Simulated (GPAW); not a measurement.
## BP: converging an optical spectrum

Aim: the k-mesh of the sum at mesh points that the static response and the spectrum of BP need.

Method: DFT, PBE, plane-wave PAW (GPAW data sets), scalar-relativistic, RPA, optical limit, in GPAW 26.7.0.

## 1. Set-up

It takes space group F-43m (No. 216, cubic). The conventional cell has a = 4.538 Å, b = 4.538 Å, c = 4.538 Å, α = 90.00°, β = 90.00°, γ = 90.00°. Nearest to P lie 4 B at 1.97 Å. Nearest to B lie 4 P at 1.97 Å. Farther neighbours are not listed.

## 2. Ground state

First the ground state: is it a metal or has it a gap?

Contents of gs.py:

```python
from ase import Atoms
from ase.dft.bandgap import bandgap
from gpaw import GPAW, PW, FermiDirac

atoms = Atoms(['P', 'B'],
              cell=[[0.000000000000, 2.269000000000, 2.269000000000],
                    [2.269000000000, 0.000000000000, 2.269000000000],
                    [2.269000000000, 2.269000000000, 0.000000000000]],
              scaled_positions=[[0.750000000000, 0.750000000000, 0.750000000000],
                                [0.000000000000, 0.000000000000, 0.000000000000]],
              pbc=[True, True, True])
atoms.calc = GPAW(mode=PW(550), xc='PBE', kpts={'size': (9, 9, 9), 'gamma': True},
                  occupations=FermiDirac(0.05), maxiter=150, txt='gs.txt')
print('energy (eV)', atoms.get_potential_energy())
print('Fermi level (eV)', atoms.calc.get_fermi_level())
print('valence electrons', atoms.calc.get_number_of_electrons())
print('gap (eV)', bandgap(atoms.calc, output=None)[0])
print('direct gap (eV)', bandgap(atoms.calc, direct=True, output=None)[0])
atoms.calc.write('gs.gpw')
```

Started as:

```bash
$ OMP_NUM_THREADS=1 python gs.py
```

Numbers of over 12 decimals in the logs are rounded to 6 here.

The program printed:

```text
__  _  _
 | _ |_)|_||  |
 |__||  | ||/\| - 26.7.0

Versions:
  Python: 3.12.14
  ASE:    3.29.0
  Numpy:  2.5.5
  Scipy:  1.18.1
  Libxc:  7.0.0

Input parameters:
  mode=PW(ecut=550.0),
  kpts=MonkhorstPack(size=(9, 9, 9), gamma=True),
  maxiter=150,
  occupations=Occupations(name='fermi-dirac', width=0.05, fixmagmom=False),
  xc=XC(name='PBE')

Diagonalizing LCAO Hamiltonian
Converting LCAO to pw mode

[...]
|          6 |        11.616 |     0.000 |
|          7 |        15.607 |     0.000 |

Gap: 1.261 eV
Transition (v -> c):
  (s=0, k=0, n=3, [0.00, 0.00, 0.00]) -> (s=0, k=30, n=4, [0.44, 0.44, 0.00])
Direct/indirect transitions are different
Direct gap: 3.406 eV
Transition at: (s=0, k=0, n=3, [0.00, 0.00, 0.00])

--- standard output ---
energy (eV) -12.883271
Fermi level (eV) 8.822167
valence electrons 8.0
gap (eV) 1.261444
direct gap (eV) 3.405526
[key lines of the parts left out:]
Converged in 8 steps
Free energy:     -12.883271
dipole moment: (-3.344511, -3.344511, -3.344511)  # |e|*Ang
```

Elapsed: 5.5 s, on 1 thread of Arm Neoverse V1, shared host; peak memory 0.13 GiB.

There is a gap, 1.26 eV on this mesh (points off the mesh can give less), so no carriers' term is needed.

## 3. Bands for the response

The response needs many more empty bands than the density does.

Contents of nscf.py:

```python
from ase.dft.bandgap import bandgap
from gpaw import GPAW, FermiDirac

calc = GPAW('gs.gpw').fixed_density(kpts={'size': (15, 15, 15), 'gamma': True}, nbands=26, convergence={'bands': 20},
                                    occupations=FermiDirac(0.001), txt='nscf.txt')
print('gap (eV)', bandgap(calc, output=None)[0])
print('direct gap (eV)', bandgap(calc, direct=True, output=None)[0])
print('top band over the Fermi level (eV)', min(calc.get_eigenvalues(kpt=k)[19] for k in range(len(calc.get_ibz_k_points()))) - calc.get_fermi_level())
calc.write('full.gpw', mode='all')
```

Started as:

```bash
$ OMP_NUM_THREADS=1 python nscf.py
```

The program printed:

```text
Diagonalizing LCAO Hamiltonian
Converting LCAO to pw mode
convergence criteria:
- Maximum integral of absolute [eigenst]ate change: 4e-08 eV^2 / valence electron
maximum number of iterations: 150

SCF iterations
|iter     |      energy | eigst |  dens |
|iter:   1||             | +3.27 |       |
|iter:   2||             | +1.53 |       |
|iter:   3||             | -0.81 |       |
|iter:   4||             | -2.55 |       |
|iter:   5||             | -4.48 |       |
|iter:   6||             | -6.08 |       |
|iter:   7||             | -7.22 |       |
|iter:   8||             | -8.23c|       |
SCF steps: 8
  __  _  _
 | _ |_)|_||  |
 |__||  | ||/\| - 26.7.0

Versions:
  Python: 3.12.14
  ASE:    3.29.0
  Numpy:  2.5.5
  Scipy:  1.18.1
  Libxc:  7.0.0

Input parameters:
  mode=PW(ecut=550.0),
  convergence={'bands': 20},
  gpts=array([18, 18, 18]),
  kpts=MonkhorstPack(size=(15, 15, 15), gamma=True),
  maxiter=150,
  nbands=26,
  occupations=Occupations(name='fermi-dirac', width=0.001, fixmagmom=False),
  parallel={},
  xc=XC(name='PBE')

--- standard output ---
gap (eV) 1.245286
direct gap (eV) 3.405526
top band over the Fermi level (eV) 30.105842
```

Wall time 35 s (1 thread); peak memory 0.18 GiB.

## 4. Dielectric function, RPA

Transitions between filled and empty bands, summed over the zone, give the optical response, so mesh, band count and broadening shape it.

The induced potential is part of this response.

Contents of df.py:

```python
from gpaw.response.df import DielectricFunction

df = DielectricFunction('full.gpw', frequencies={'type': 'nonlinear', 'domega0': 0.03, 'omega2': 8},
                        ecut=70,
                        eta=0.12,
                        nbands=20,
                        txt='df.txt')
for direction in ['x']:
    df.get_dielectric_function(xc='RPA', direction=direction, filename=f'df_{direction}.csv')
```

Started as:

```bash
$ OMP_NUM_THREADS=1 python df.py
```

The program printed:

```text
Using integrator: PointIntegrator
NonLinearFrequencyDescriptor(from 0.000 to 52.646 eV, 472 points)
Nonperiodic BCs:  [False False False]
Using integrator: PointIntegrator
NonLinearFrequencyDescriptor(from 0.000 to 52.646 eV, 472 points)
Nonperiodic BCs:  [False False False]

Calculating chi0 body with:
    Ground state adapter containing:
    Number of spins: 1
    Number of kpoints: 3375
    Number of irreducible kpoints: 120
    Number of completely occupied states: 4
    Number of partially occupied states: 4

    Linear response parametrization:
    q_c: [0.0, 0.0, 0.0]
[...]
Calculating chi0 optical extensions with:
    Ground state adapter containing:
    Number of spins: 1
    Number of kpoints: 3375
    Number of irreducible kpoints: 120
    Number of completely occupied states: 4
    Number of partially occupied states: 4

    Linear response parametrization:
    Number of frequency points: 472
    Planewave cutoff: 70.0
    Number of bands: 20
    Number of planewaves: 27
    Broadening (eta): 0.12
Integrating chi0 head and wings.

Symmetries of q_c:
    Direct symmetries (Uq -> q): 24
    Indirect symmetries (TUq -> q): 24
In total 48 allowed symmetries.

120 groups of equivalent kpoints. 96.444444% reduction.

Integral kind: spectral function wings
```

Run time: 5.3 s. Hardware: 1 thread; peak memory 0.21 GiB.

The Im ε, E ∥ x has structure finer than the step of the table below, so its rows give means over 0.5 eV, whole bins alone (the curve runs from 0 to 14.0 eV). Peaks (eV: height): 5.82: 30.4, 6.44: 30.0.

Values under the direct gap are tails of Lorentzian lines. Table of Im ε, E ∥ x by photon energy; means over each step:

photon energy (eV), Im ε, E ∥ x and a bar:
```
      0.5        0.0 
      1.0        0.1 
      1.5        0.1 
      2.0        0.2 
      2.5        0.2 
      3.0        0.5 #
      3.5        2.2 ###
      4.0        4.2 #####
      4.5        6.9 #########
      5.0       10.3 #############
      5.5       20.3 ##########################
      6.0       23.7 ##############################
      6.5       23.3 #############################
      7.0       11.8 ###############
      7.5        7.3 #########
      8.0        7.3 #########
      8.5        7.6 ##########
      9.0        5.2 #######
      9.5        3.3 ####
     10.0        2.7 ###
     10.5        3.0 ####
     11.0        2.8 ####
     11.5        2.3 ###
     12.0        1.5 ##
     12.5        1.6 ##
     13.0        1.5 ##
     13.5        1.3 ##
```

## 5. K-mesh of the sum at mesh points

A plain sum over mesh points converges slowly, because sharp features of the joint density of states are sampled at few places.

df.py is that of step 4.

Each run of this series follows a band step on its own mesh, and only the first axis is run.

```
k-mesh of the sum at mesh points  electronic dielectric constant ε∞, mean over x, y and z (by symmetry where fewer were run)  against the last (%)  curve against the last (%)   time  memory (GiB)
                           6×6×6                                                                                       9.951                +12.92                        56.1  8.2 s           0.2
                           8×8×8                                                                                       9.116                 +3.43                        40.2   12 s           0.2
                           9×9×9                                                                                       8.969                 +1.77                        34.2   15 s           0.2
                        11×11×11                                                                                       8.854                 +0.46                        23.1   22 s          0.21
                        13×13×13                                                                                       8.823                 +0.11                        20.4   30 s          0.21
                        15×15×15                                                                                       8.816                 +0.03                        17.8   41 s          0.21
                        18×18×18                                                                                       8.813                 +0.00                        11.7   67 s          0.22
                        21×21×21                                                                                       8.813                 +0.00                         0.0   98 s          0.23
```

The curve's departure is the area between Im ε of a run and of the last, over the area under the last, as far as both reach. Times are for 1 thread of Arm Neoverse V1, shared host, the bands' step included.

The Im ε has structure finer than the step of the table below, so its rows give means over 0.5 eV, whole bins alone (the curve runs from 0 to 14.0 eV). Peaks (eV: height): 6×6×6 5.87: 51.9; 13×13×13 5.77: 31.1, 6.66: 25.9; 21×21×21 6.07: 32.4.

The runs together. Im ε against photon energy; means over each step:

```
photon energy (eV)   6×6×6  13×13×13  21×21×21
               0.5  0.0353    0.0274    0.0273
               1.0  0.0753    0.0580    0.0578
               1.5   0.127    0.0964    0.0959
               2.0   0.205     0.151     0.150
               2.5   0.360     0.243     0.241
               3.0    1.09     0.491     0.477
               3.5    3.82      1.97      2.06
               4.0    5.08      4.72      4.55
               4.5    8.19      7.01      6.69
               5.0    14.6      9.90      10.1
               5.5    39.4      21.6      19.4
               6.0    30.6      22.2      29.7
               6.5    11.0      21.5      15.7
               7.0    5.29      14.9      13.5
               7.5    3.99      8.40      9.49
               8.0    3.39      5.47      6.88
               8.5    4.48      5.28      6.27
               9.0    6.84      6.23      5.24
               9.5    6.89      4.85      3.69
              10.0    7.33      3.21      3.07
              10.5    3.93      1.98      2.90
              11.0    1.05      2.14      2.55
              11.5    2.50      2.23      2.00
              12.0    1.67      2.27      1.79
              12.5    1.22      1.61      1.74
              13.0   0.973      1.28      1.40
              13.5   0.877      1.15      1.08
```

From 11×11×11 on, the result stays within 1 % of the last run, at 22 % of its time. The curve still moves by 12 % between the last two runs.

## 6. What came out

- k-mesh of the sum at mesh points: 11×11×11 (8.854, 22 s)

In words: Settings that hold the static response within 1 %: k-mesh of the sum at mesh points: 11×11×11. The cheapest run is off by 12.9 %. The other settings weren't varied here. Convergence concerns the numerics only. Excitons and phonon-assisted transitions are missing; PBE gaps are as a rule too small, which pulls the onset down and ε∞ up. The sum runs over mesh points, so small or evenly spaced maxima can still be ripples of the mesh.

[Machine, clock and banner lines and Python warnings are left out of the logs.]

[Logs are printed without paths, hosts, clocks, repeated set-up lines and the standing remarks that a program may print on its own settings, such as how far it seeks lower states.]

[Hosts, paths, dates, database ids (printed as entryN), source tags and the programs' standing remarks are cut or masked in the printed files.]
